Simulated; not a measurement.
# Charge state +2 of V_O in SiO2 (P3_221)

Wanted: the geometry of V_O at charge +2 in SiO2 (P3_221), and the states that it brings. We take a cell of 72 host atoms with 1 O taken out.

Program: an electronic-structure code. Level of theory: plane-wave PAW DFT, PBEsol; relaxation and single points of a defect supercell at fixed charge in a uniform background. Results are calculated unless marked as measured.

## 1. Set-up

The cell holds 71 atoms: 24 Si and 47 O. Its edges and angles: a = 9.896 Å, b = 9.896 Å, c = 10.882 Å, α = 90.0°, β = 90.0°, γ = 120.0°. It derives from SiO2 (space group P3_221). Nearest the centre at fractional (0.294, 0.427, 0.441): Si10 at 1.62 Å, Si20 at 1.62 Å, O16 at 2.63 Å, O6 at 2.64 Å, O24 at 2.64 Å, O26 at 2.65 Å, O14 at 2.67 Å, O4 at 2.67 Å. The cell carries charge +2.

As a file:

```xyz
71
Lattice="9.8960 0.0000 0.0000 -4.9480 8.5702 0.0000 0.0000 0.0000 10.8825" Properties=species:S:1:pos:R:3 pbc="T T T"
Si   -1.1637    2.0156    1.8137
Si    1.3103    2.2695    0.0000
Si    2.3274    0.0000    3.6275
O    -1.0931    3.1412    2.9807
O     0.3002    1.7678    1.1670
O     1.3809    1.1438    4.2742
O     2.7742    2.5173    0.6467
O     3.2670    0.6239    2.4605
Si   -1.1637    2.0156    7.2550
Si    1.3103    2.2695    5.4412
Si    2.3274    0.0000    9.0687
O    -1.0931    3.1412    8.4220
O     0.7930    3.6611   10.2357
O     0.3002    1.7678    6.6082
O     1.3809    1.1438    9.7155
O     2.7742    2.5173    6.0880
O     3.2670    0.6239    7.9017
Si   -3.6377    6.3007    1.8137
Si   -1.1637    6.5546    0.0000
Si   -0.1466    4.2851    3.6275
O    -3.5671    7.4263    2.9807
O    -1.6810    7.9462    4.7945
O    -2.1738    6.0529    1.1670
O    -1.0931    5.4289    4.2742
O     0.3002    6.8024    0.6467
O     0.7930    4.9090    2.4605
Si   -3.6377    6.3007    7.2550
Si   -1.1637    6.5546    5.4412
Si   -0.1466    4.2851    9.0687
O    -3.5671    7.4263    8.4220
O    -1.6810    7.9462   10.2357
O    -2.1738    6.0529    6.6082
O    -1.0931    5.4289    9.7155
O     0.3002    6.8024    6.0880
O     0.7930    4.9090    7.9017
Si    3.7843    2.0156    1.8137
Si    6.2583    2.2695    0.0000
Si    7.2754    0.0000    3.6275
O     3.8549    3.1412    2.9807
O     5.7410    3.6611    4.7945
O     5.2481    1.7678    1.1670
O     6.3288    1.1438    4.2742
O     7.7221    2.5173    0.6467
O     8.2149    0.6239    2.4605
Si    3.7843    2.0156    7.2550
Si    6.2583    2.2695    5.4412
Si    7.2754    0.0000    9.0687
O     3.8549    3.1412    8.4220
O     5.7410    3.6611   10.2357
O     5.2481    1.7678    6.6082
O     6.3288    1.1438    9.7155
O     7.7221    2.5173    6.0880
O     8.2149    0.6239    7.9017
Si    1.3103    6.3007    1.8137
Si    3.7843    6.5546    0.0000
Si    4.8014    4.2851    3.6275
O     1.3809    7.4263    2.9807
O     3.2670    7.9462    4.7945
O     2.7742    6.0529    1.1670
O     3.8549    5.4289    4.2742
O     5.2481    6.8024    0.6467
O     5.7410    4.9090    2.4605
Si    1.3103    6.3007    7.2550
Si    3.7843    6.5546    5.4412
Si    4.8014    4.2851    9.0687
O     1.3809    7.4263    8.4220
O     3.2670    7.9462   10.2357
O     2.7742    6.0529    6.6082
O     3.8549    5.4289    9.7155
O     5.2481    6.8024    6.0880
O     5.7410    4.9090    7.9017
```

The host's dielectric constants go in as inputs: (2.49, 2.49, 2.52) for the electrons alone, (4.62, 4.62, 4.85) with the ions, from a response run on this crystal (DFPT, PBEsol) at that run's own cell.

The cell's shortest repeat is 9.9 Å.

## 2. Geometry, PBEsol

Each atom starts 0.05 Å or so off its site in a random direction. Forces are taken at one point at (¼, ¼, ¼). The cell holds 2 electrons fewer than the neutral one, with a uniform background that keeps it neutral on the whole.

qp2.relax/input.yaml

```yaml
crystal:
  lattice:
    - [4.94798667, 0.0, 0.0]
    - [-2.47399333, 4.28508215, 0.0]
    - [0.0, 0.0, 5.44123921]
  atoms:
    - { symbol: Si, position: [0.0, 0.47037431, 0.33333333] }
    - { symbol: Si, position: [0.52962569, 0.52962569, 0.0] }
    - { symbol: Si, position: [0.47037431, 0.0, 0.66666667] }
    - { symbol: O, position: [0.1456078, 0.73306497, 0.54780649] }
    - { symbol: O, position: [0.58745717, 0.8543922, 0.88113982] }
    - { symbol: O, position: [0.26693503, 0.41254283, 0.21447315] }
    - { symbol: O, position: [0.41254283, 0.26693503, 0.78552685] }
    - { symbol: O, position: [0.8543922, 0.58745717, 0.11886018] }
    - { symbol: O, position: [0.73306497, 0.1456078, 0.45219351] }
  supercell: [2, 2, 2]
  defects: [{ vacancy: 4 }]
total_charge: 2
basis:
  ecutwfc: 420
  xc_grid: 2
hamiltonian:
  xc: pbesol
kpoints:
  mp_grid: { grid: [1, 1, 1], shift: [0.25, 0.25, 0.25] }
scf:
  occupations: { method: fixed }
  max_iter: 80
output:
  forces: true
  charged_corrections: { epsilon: [2.49, 2.49, 2.52], static_epsilon: [4.62, 4.62, 4.85] }
relax:
  f_tol: 0.02
  max_steps: 80
  random_displacement: { amplitude: 0.05, seed: 6571 }
checkpoint:
  write: "../qp2.relax.run"
  compress: false
  write_wavefunctions: true
  write_every: 100000
```

Launch:

```bash
> dft run input.yaml --threads 8 --pin off --max-ram 22609MiB --backend cpu --events-out ev --progress --plain --runs-dir out
```

Numbers of over 12 decimals in the logs are rounded to 6 here.

The program printed:

```text
[... repeated set-up lines and file paths are left out, and long positions are rounded to six places ...]
Engine: dft, aarch64-unknown-linux-gnu
Pseudopotentials: kind: paw
Pseudopotential: Si, paw, valence charge 4, recommended cutoff 420 eV (normal), Si.paw
Pseudopotential: O, paw, valence charge 6, recommended cutoff 420 eV (normal), O.paw
Functional definition: PBEsol
  exchange = pbesol_x
  correlation = pbesol_c
Crystal: 71 atoms, lattice volume = 922.944 Å³
Basis set: ecut = 420 eV, 18049 PW (Γ), exchange–correlation on 144×144×150 points (8 copies of the dense FFT grid, shifted against one another)
Bands: 259, of which v1, the nominal top of the filled ones, is band 188 counted from 1 (187 counted from 0)
Symmetry: 1 space group operations
k-points: 1
Non-local potential: Si, projectors of the file, l = 0: 2, l = 1: 2, l = 2: 2
Non-local potential: O, projectors of the file, l = 0: 2, l = 1: 2, l = 2: 1
PAW form: soft (Blöchl's): semilocal exchange-correlation on the pseudo side does not see the compensation charge
PAW frozen core: Si, regenerated for the run's functional, and the local potential with it (the file was generated under x = pbe(κ = 0.804, μ = 0.219515), c = pbe(β = 0.066725))
PAW frozen core: O, regenerated for the run's functional, and the local potential with it (the file was generated under x = pbe(κ = 0.804, μ = 0.219515), c = pbe(β = 0.066725))
PAW one-centre angular grid: Si, 110 points (default); XC on 64 Gauss nodes
PAW one-centre angular grid: O, 110 points (default); XC on 64 Gauss nodes
Initial density: superposition of atomic densities (neutral atoms scaled as one to the charged cell's electrons: chi_scale 0, normalization atom), corrected by the library's trained network
Initial wavefunctions: pseudopotential atomic-orbital guess
Functional: x = pbesol(κ = 0.804, μ = 0.123457), c = pbesol(β = 0.046)
SCF iter   1: F=—  HF=-41360.023868 eV  |F-HF|=—  |Δ(HF+E_count)|=         —  Δρ=1.42e-2  dr2=8.78e0  ethr=1.77e-3  ⟨swp⟩=5.0  Hψ=940  notcnv=0  defer=69
preconditioner: auto → Resta (q_TF=auto, 2.349 Å⁻¹)  ε∞=3.1  [insulator: Δε(μ)=1.941 eV  Ē_g=16.523 eV  n_scr=212 (ndim 8)  ℏωp=23.7 eV  f_vac=0.114  ε∞_Penn≈3.1]
SCF iter   2: F=—  HF=-41357.611458 eV  |F-HF|=—  |Δ(HF+E_count)|=    2.41e0  Δρ=7.26e-3  dr2=1.41e0  ethr=1.77e-3  ⟨swp⟩=3.0  Hψ=367  notcnv=0  defer=69
SCF iter   3: F=—  HF=-41358.520264 eV  |F-HF|=—  |Δ(HF+E_count)|=   9.09e-1  Δρ=2.65e-2  dr2=1.38e1  ethr=3.75e-4  ⟨swp⟩=3.0  Hψ=366  notcnv=0  defer=69  recentre
SCF iter   4: F=—  HF=-41357.949478 eV  |F-HF|=—  |Δ(HF+E_count)|=   5.71e-1  Δρ=2.43e-2  dr2=1.23e1  ethr=3.75e-4  ⟨swp⟩=2.0  Hψ=290  notcnv=0  defer=69
SCF iter   5: F=—  HF=-41357.658912 eV  |F-HF|=—  |Δ(HF+E_count)|=   2.91e-1  Δρ=9.97e-3  dr2=1.72e0  ethr=3.75e-4  ⟨swp⟩=3.0  Hψ=283  notcnv=0  defer=69
SCF iter   6: F=—  HF=-41357.512862 eV  |F-HF|=—  |Δ(HF+E_count)|=   1.46e-1  Δρ=6.78e-3  dr2=1.00e0  ethr=3.75e-4  ⟨swp⟩=1.0  Hψ=192  notcnv=0  defer=69
SCF iter   7: F=—  HF=-41357.439230 eV  |F-HF|=—  |Δ(HF+E_count)|=   7.36e-2  Δρ=4.78e-3  dr2=4.86e-1  ethr=2.67e-4  ⟨swp⟩=2.0  Hψ=194  notcnv=0  defer=69
SCF iter   8: F=—  HF=-41357.409828 eV  |F-HF|=—  |Δ(HF+E_count)|=   2.94e-2  Δρ=2.95e-3  dr2=1.77e-1  ethr=1.29e-4  ⟨swp⟩=1.0  Hψ=192  notcnv=0  defer=69
SCF iter   9: F=—  HF=-41357.402838 eV  |F-HF|=—  |Δ(HF+E_count)|=   6.99e-3  Δρ=4.27e-3  dr2=3.39e-1  ethr=4.70e-5  ⟨swp⟩=2.0  Hψ=335  notcnv=0  defer=69
SCF iter  10: F=—  HF=-41357.398540 eV  |F-HF|=—  |Δ(HF+E_count)|=   4.30e-3  Δρ=2.35e-3  dr2=1.36e-1  ethr=4.70e-5  ⟨swp⟩=1.0  Hψ=267  notcnv=0  defer=67
SCF iter  11: F=—  HF=-41357.446512 eV  |F-HF|=—  |Δ(HF+E_count)|=   4.80e-2  Δρ=2.11e-2  dr2=8.51e0  ethr=3.62e-5  ⟨swp⟩=2.0  Hψ=335  notcnv=0  defer=69  recentre
SCF iter  12: F=—  HF=-41357.398196 eV  |F-HF|=—  |Δ(HF+E_count)|=   4.83e-2  Δρ=2.17e-3  dr2=1.15e-1  ethr=3.62e-5  ⟨swp⟩=2.0  Hψ=195  notcnv=0  defer=69
SCF iter  13: F=—  HF=-41357.396666 eV  |F-HF|=—  |Δ(HF+E_count)|=   1.53e-3  Δρ=1.78e-3  dr2=6.04e-2  ethr=3.07e-5  ⟨swp⟩=1.0  Hψ=192  notcnv=0  defer=68
SCF iter  14: F=—  HF=-41357.394505 eV  |F-HF|=—  |Δ(HF+E_count)|=   2.16e-3  Δρ=1.52e-3  dr2=4.50e-2  ethr=1.61e-5  ⟨swp⟩=1.0  Hψ=192  notcnv=0  defer=67
SCF iter  15: F=—  HF=-41357.392356 eV  |F-HF|=—  |Δ(HF+E_count)|=   2.15e-3  Δρ=1.05e-3  dr2=2.15e-2  ethr=1.20e-5  ⟨swp⟩=1.0  Hψ=192  notcnv=0  defer=67
SCF iter  16: F=—  HF=-41357.391593 eV  |F-HF|=—  |Δ(HF+E_count)|=   7.63e-4  Δρ=7.85e-4  dr2=1.32e-2  ethr=5.72e-6  ⟨swp⟩=1.0  Hψ=192  notcnv=0  defer=67
SCF iter  17: F=—  HF=-41357.413853 eV  |F-HF|=—  |Δ(HF+E_count)|=   2.23e-2  Δρ=1.96e-2  dr2=7.37e0  ethr=3.51e-6  ⟨swp⟩=2.0  Hψ=335  notcnv=0  defer=68  recentre
SCF iter  18: F=—  HF=-41357.391163 eV  |F-HF|=—  |Δ(HF+E_count)|=   2.27e-2  Δρ=4.31e-4  dr2=1.84e-3  ethr=3.51e-6  ⟨swp⟩=2.0  Hψ=193  notcnv=0  defer=67
SCF iter  19: F=—  HF=-41357.390301 eV  |F-HF|=—  |Δ(HF+E_count)|=   8.62e-4  Δρ=6.81e-4  dr2=8.84e-3  ethr=4.89e-7  ⟨swp⟩=2.0  Hψ=260  notcnv=0  defer=67
SCF iter  20: F=—  HF=-41357.390179 eV  |F-HF|=—  |Δ(HF+E_count)|=   1.22e-4  Δρ=1.37e-3  dr2=3.11e-2  ethr=4.89e-7  ⟨swp⟩=2.0  Hψ=409  notcnv=0  defer=67  recentre
SCF iter  21: F=—  HF=-41357.390042 eV  |F-HF|=—  |Δ(HF+E_count)|=   1.37e-4  Δρ=9.45e-4  dr2=1.41e-2  ethr=4.89e-7  ⟨swp⟩=1.0  Hψ=192  notcnv=0  defer=67
SCF iter  22: F=—  HF=-41357.390026 eV  |F-HF|=—  |Δ(HF+E_count)|=   1.68e-5  Δρ=4.21e-4  dr2=3.44e-3  ethr=4.89e-7  ⟨swp⟩=2.0  Hψ=193  notcnv=0  defer=67
SCF iter  23: F=—  HF=-41357.390003 eV  |F-HF|=—  |Δ(HF+E_count)|=   2.28e-5  Δρ=4.02e-4  dr2=3.08e-3  ethr=4.89e-7  ⟨swp⟩=1.0  Hψ=192  notcnv=0  defer=67
SCF iter  24: F=—  HF=-41357.389933 eV  |F-HF|=—  |Δ(HF+E_count)|=   6.96e-5  Δρ=3.00e-4  dr2=1.71e-3  ethr=4.89e-7  ⟨swp⟩=1.0  Hψ=192  notcnv=0  defer=67
SCF iter  25: F=—  HF=-41357.389870 eV  |F-HF|=—  |Δ(HF+E_count)|=   6.36e-5  Δρ=2.11e-4  dr2=5.53e-4  ethr=4.56e-7  ⟨swp⟩=1.0  Hψ=192  notcnv=0  defer=67
SCF iter  26: F=—  HF=-41357.389873 eV  |F-HF|=—  |Δ(HF+E_count)|=   3.50e-6  Δρ=2.31e-4  dr2=7.16e-4  ethr=1.47e-7  ⟨swp⟩=2.0  Hψ=193  notcnv=0  defer=67
SCF iter  27: F=—  HF=-41357.389854 eV  |F-HF|=—  |Δ(HF+E_count)|=   1.97e-5  Δρ=1.35e-4  dr2=2.54e-4  ethr=1.47e-7  ⟨swp⟩=1.0  Hψ=192  notcnv=0  defer=67
SCF iter  28: F=—  HF=-41357.389848 eV  |F-HF|=—  |Δ(HF+E_count)|=   5.76e-6  Δρ=3.25e-5  dr2=1.49e-5  ethr=6.76e-8  ⟨swp⟩=1.0  Hψ=192  notcnv=0  defer=67
SCF iter  29: F=-41357.389847 eV  HF=-41357.389847 eV  |F-HF|=1.65e-8  |Δ(HF+E_count)|=   3.67e-7  Δρ=3.05e-6  dr2=8.19e-8  ethr=2.66e-9  ⟨swp⟩=3.0  Hψ=583  notcnv=0
[...]
relax step   2: F+E_penalty+E_count = -41359.13795466 eV  Δ(F+E_penalty+E_count) = -1.748e0 eV  max|allowed force component| = 2.764e0 eV/Å  Δτ_max = 0.0801 Å  (12 SCF iters, dr2 threshold 1.00e-4 eV, accepted)
relax step   3: F+E_penalty+E_count = -41361.35280161 eV  Δ(F+E_penalty+E_count) = -2.215e0 eV  max|allowed force component| = 2.458e0 eV/Å  Δτ_max = 0.1979 Å  (6 SCF iters, dr2 threshold 1.00e-4 eV, accepted)
relax step   4: F+E_penalty+E_count = -41362.33943958 eV  Δ(F+E_penalty+E_count) = -9.866e-1 eV  max|allowed force component| = 1.153e0 eV/Å  Δτ_max = 0.2000 Å  (6 SCF iters, dr2 threshold 1.00e-4 eV, accepted)
relax step   5: F+E_penalty+E_count = -41362.69837357 eV  Δ(F+E_penalty+E_count) = -3.589e-1 eV  max|allowed force component| = 7.729e-1 eV/Å  Δτ_max = 0.2000 Å  (6 SCF iters, dr2 threshold 1.00e-4 eV, accepted)
relax step   6: F+E_penalty+E_count = -41362.92220590 eV  Δ(F+E_penalty+E_count) = -2.238e-1 eV  max|allowed force component| = 5.961e-1 eV/Å  Δτ_max = 0.2000 Å  (6 SCF iters, dr2 threshold 1.00e-4 eV, accepted)
relax step   7: F+E_penalty+E_count = -41363.15932712 eV  Δ(F+E_penalty+E_count) = -2.371e-1 eV  max|allowed force component| = 4.547e-1 eV/Å  Δτ_max = 0.1946 Å  (6 SCF iters, dr2 threshold 1.00e-4 eV, accepted)
relax step   8: F+E_penalty+E_count = -41363.42321580 eV  Δ(F+E_penalty+E_count) = -2.639e-1 eV  max|allowed force component| = 5.094e-1 eV/Å  Δτ_max = 0.1941 Å  (6 SCF iters, dr2 threshold 1.00e-4 eV, accepted)
relax step   9: F+E_penalty+E_count = -41363.43233195 eV  Δ(F+E_penalty+E_count) = -9.116e-3 eV  max|allowed force component| = 1.460e0 eV/Å  Δτ_max = 0.1967 Å  (6 SCF iters, dr2 threshold 1.00e-4 eV, accepted)
relax step  10: F+E_penalty+E_count = -41363.60238679 eV  Δ(F+E_penalty+E_count) = -1.701e-1 eV  max|allowed force component| = 4.581e-1 eV/Å  Δτ_max = 0.2000 Å  (6 SCF iters, dr2 threshold 1.00e-4 eV, accepted)
relax step  11: F+E_penalty+E_count = -41363.67197422 eV  Δ(F+E_penalty+E_count) = -6.959e-2 eV  max|allowed force component| = 1.233e-1 eV/Å  Δτ_max = 0.0676 Å  (6 SCF iters, dr2 threshold 2.07e-5 eV, accepted)
relax step  12: F+E_penalty+E_count = -41363.67620373 eV  Δ(F+E_penalty+E_count) = -4.230e-3 eV  max|allowed force component| = 4.435e-2 eV/Å  Δτ_max = 0.0324 Å  (6 SCF iters, dr2 threshold 1.10e-6 eV, accepted)
SCF iter   1: F=—  HF=-41363.680077 eV  |F-HF|=—  |Δ(HF+E_count)|=         —  Δρ=1.11e-3  dr2=6.91e-3  ethr=1.83e-5  ⟨swp⟩=6.0  Hψ=537  notcnv=0  defer=69
SCF iter   2: F=—  HF=-41363.678491 eV  |F-HF|=—  |Δ(HF+E_count)|=   1.59e-3  Δρ=5.91e-4  dr2=1.96e-3  ethr=1.84e-6  ⟨swp⟩=2.0  Hψ=268  notcnv=0  defer=69
SCF iter   3: F=—  HF=-41363.678060 eV  |F-HF|=—  |Δ(HF+E_count)|=   4.31e-4  Δρ=1.72e-4  dr2=1.90e-4  ethr=5.21e-7  ⟨swp⟩=2.0  Hψ=335  notcnv=0  defer=68
SCF iter   4: F=—  HF=-41363.678027 eV  |F-HF|=—  |Δ(HF+E_count)|=   3.34e-5  Δρ=4.55e-5  dr2=1.11e-5  ethr=5.07e-8  ⟨swp⟩=2.0  Hψ=372  notcnv=0  defer=67
SCF iter   5: F=—  HF=-41363.676730 eV  |F-HF|=—  |Δ(HF+E_count)|=   1.30e-3  Δρ=1.55e-5  dr2=1.81e-6  ethr=2.95e-9  ⟨swp⟩=2.0  Hψ=379  notcnv=0  defer=67
SCF iter   6: F=—  HF=-41363.676730 eV  |F-HF|=—  |Δ(HF+E_count)|=   4.00e-8  Δρ=5.75e-6  dr2=2.80e-7  ethr=4.82e-10  ⟨swp⟩=2.0  Hψ=379  notcnv=0  defer=67
SCF iter   7: F=-41363.676730 eV  HF=-41363.676730 eV  |F-HF|=3.12e-8  |Δ(HF+E_count)|=   1.24e-7  Δρ=1.81e-6  dr2=3.39e-8  ethr=2.66e-11  ⟨swp⟩=4.0  Hψ=826  notcnv=0
SCF 13 converged in 7 iterations: F = -41363.676730 eV  dr2 = 3.39e-8
relax step  13: F+E_penalty+E_count = -41363.67673010 eV  Δ(F+E_penalty+E_count) = -5.264e-4 eV  max|allowed force component| = 1.163e-2 eV/Å  Δτ_max = 0.0165 Å  (7 SCF iters, accepted)
NSCF: frozen V_eff on 1 k-points
the band table was solved once a step of the walk had ended and its energy, with any forces and stress, was formed, with the checks that follow a solve (1386 applications of the Hamiltonian). They found nothing against the state; [...]
SCF converged after 7 iterations
Free energy (F): -41363.676730 eV
Harris-Foulkes:  -41363.676730 eV  (|F-HF|=3.12e-8)
Internal energy: -41363.676730 eV  (E = F + TS)
E sigma→0 (E₀):  -41363.676730 eV
Fermi energy:    2.274178 eV
--- Per-component energies (eV) ---
  E_band       = -1743.341409
  E_kinetic    = 9407.468554
  E_local      = -24067.434944  (includes V_loc(G=0)·N_el)
  E_nonlocal   = 2848.535822
  E_hartree    = 8695.013279
  E_xc         = -4743.221309
  E_vxc        = -5527.200500  (∫ρ·V_xc dr)
  E_paw        = -19183.749735  (= ΣΔE_a)
  E_vpaw       = -1794.855511  (= ΣTr[D̂ρ^β])
  E_aug_tail   = 0.121277  (compensation charges beyond the density's cutoff)
  E_ewald      = -14322.825662
  E_core_change = 2.415987  (= ΣΔE_core)
  E_smearing   = -0.000000  (= −TS)
  E_closure    = -0.000000  (closes the sum)
  E_deformation_potential = 23.175348  (in the stress; not in F)
  Σ components = -41363.676730   (vs F -41363.676730, Δ=0.00e0)
--- Forces (eV/Å), atoms counted from 1 ---
  atom   1  Si     0.00208893     0.00309280    -0.00207826
  atom   2  Si     0.00146730     0.00275596    -0.00101581
  [... 1 atom left out ...]
  atom   4  O     -0.00065865    -0.00305110    -0.00219834
  [... 1 atom left out ...]
  atom   6  O     -0.00031025     0.00055317     0.00254828
  [... 3 atoms left out ...]
  atom  10  Si     0.00134113     0.00044545    -0.00369616
  [... 3 atoms left out ...]
  atom  14  O     -0.01162861     0.00021322     0.00595598
  [... 1 atom left out ...]
  atom  16  O      0.00328140     0.00057938     0.00138488
  [... 3 atoms left out ...]
  atom  20  Si     0.00132264    -0.00123557    -0.00131567
  [... 3 atoms left out ...]
  atom  24  O     -0.00167834     0.00355410     0.00231653
  [... 1 atom left out ...]
  atom  26  O     -0.00169582     0.00069495    -0.00115056
  [... 7 atoms left out ...]
  atom  34  O      0.00153609     0.00176324     0.00155921
  atom  35  O     -0.00096135    -0.00335558     0.00196944
  [... 36 atoms left out ...]
  max |Σ_I F_I| component: 8.75e-5 eV/Å
--- Charged-cell corrections in eV (Makov–Payne, q = +2.000 e, ε = [4.620, 4.620, 4.850]) ---
  F (periodic)     = -41363.676730  (uncorrected; the corrections below are reported, never added to it)
  E_corr1          = +1.789427  (monopole, q²α_M/2ε̄L, of the cell on which ε is isotropic)
  F Makov-Payne    = -41361.887303  (F + E_corr1; no measured alignment; for a localised charge, not one spread in a band: unchecked)
  no potential alignment in this run, which stands beside a crystal: run the host's input off dft write-host-input, and read the two finished runs by dft place-levels (neither reads a slab, a wire or a sheet, whose cell leaves a vacuum)
--- Band table (eV) ---
  k-point 0: bands = ["-17.6604", "-17.4017", "-16.8733", "-16.7543", [... 251 left out ...] "13.7279", "13.7657", "13.8183", "13.8801"]
--- Relaxed structure (13 steps of the walk, 13 accepted, 0 SCFs on fresh bases) ---
  F+E_penalty+E_count = -41363.67673010 eV   max|allowed force component| = 1.163e-2 eV/Å
  atoms:
    - { symbol: Si, position: [0.010533, 0.246080, 0.161414] }
    - { symbol: Si, position: [0.274343, 0.267795, 0.001086] }
    [... 1 atom left out ...]
    - { symbol: O, position: [0.068567, 0.400464, 0.249596] }
    [... 1 atom left out ...]
    - { symbol: O, position: [0.206747, 0.144008, 0.384675] }
    [... 3 atoms left out ...]
    - { symbol: Si, position: [0.244451, 0.198240, 0.523055] }
    [... 3 atoms left out ...]
    - { symbol: O, position: [0.120850, 0.205318, 0.605613] }
    [... 1 atom left out ...]
    - { symbol: O, position: [0.413734, 0.263533, 0.573805] }
    [... 3 atoms left out ...]
    - { symbol: Si, position: [0.195788, 0.581431, 0.251577] }
    [... 3 atoms left out ...]
    - { symbol: O, position: [0.196338, 0.662293, 0.378497] }
    [... 1 atom left out ...]
    - { symbol: O, position: [0.362863, 0.604641, 0.212982] }
    [... 7 atoms left out ...]
    - { symbol: O, position: [0.418321, 0.792753, 0.553168] }
    - { symbol: O, position: [0.351924, 0.569386, 0.717371] }
    [... 36 atoms left out ...]
```

Wall time 1.7 min (8 threads of Arm Neoverse V2, shared host); peak memory 1.6 GiB.

The steps of the relaxation:

| step | energy less that of the first step (eV) | largest force component (eV/Å) |
| --- | --- | --- |
| 1 | 0.0000 | 3.6292 |
| 2 | -1.7481 | 2.7643 |
| 3 | -3.9630 | 2.4582 |
| 4 | -4.9496 | 1.1528 |
| 5 | -5.3085 | 0.7729 |
| 6 | -5.5324 | 0.5961 |
| 7 | -5.7695 | 0.4547 |
| 8 | -6.0334 | 0.5094 |
| 9 | -6.0425 | 1.4599 |
| 10 | -6.2125 | 0.4581 |
| 11 | -6.2821 | 0.1233 |
| 12 | -6.2864 | 0.0444 |
| 13 | -6.2869 | 0.0116 |

The atoms that moved most (Å, from the sites as typed, ahead of the random displacement, the mean shift of all atoms taken out):

```
atom      dx      dy      dz  length
Si20  -0.790   0.696  -0.890   1.379
Si10   0.130  -0.572   0.251   0.638
 O23   0.292  -0.165   0.305   0.453
  O4  -0.207   0.289  -0.265   0.443
 O24  -0.239   0.245  -0.155   0.376
 O31  -0.243  -0.167   0.232   0.375
 O26  -0.192   0.271  -0.143   0.361
 O16   0.019  -0.261   0.156   0.304
```

The largest force component ends at 0.0116 eV/Å, within the tolerance of 0.02 eV/Å. The energy fell by 6.29 eV, counted from the randomly displaced start.

Neighbours of the ideal centre at the end:

| atom | distance (Å) |
| --- | --- |
| Si10 | 2.252 |
| O6 | 2.560 |
| O14 | 2.687 |
| O16 | 2.839 |
| O26 | 2.913 |
| O4 | 2.961 |
| Si20 | 2.996 |
| O24 | 3.007 |

Among the atoms that came to bonding distance: Si20–O23 1.82 Å (from 3.65).

(Part 1 of 2 ends here.)

[Logs are printed without paths, hosts, clocks, repeated set-up lines and the standing remarks that a program may print on its own settings, such as how far it seeks lower states.]

[Hosts, paths, dates, database ids (printed as entryN), source tags and the programs' standing remarks are cut or masked in the printed files.]

[A defect's name tells the site on which it was built; relaxed atoms can leave that site.]

[For some hosts the program warned that the k-mesh of the response run may be too coarse for force constants and the static dielectric constant; such warnings are not shown here.]
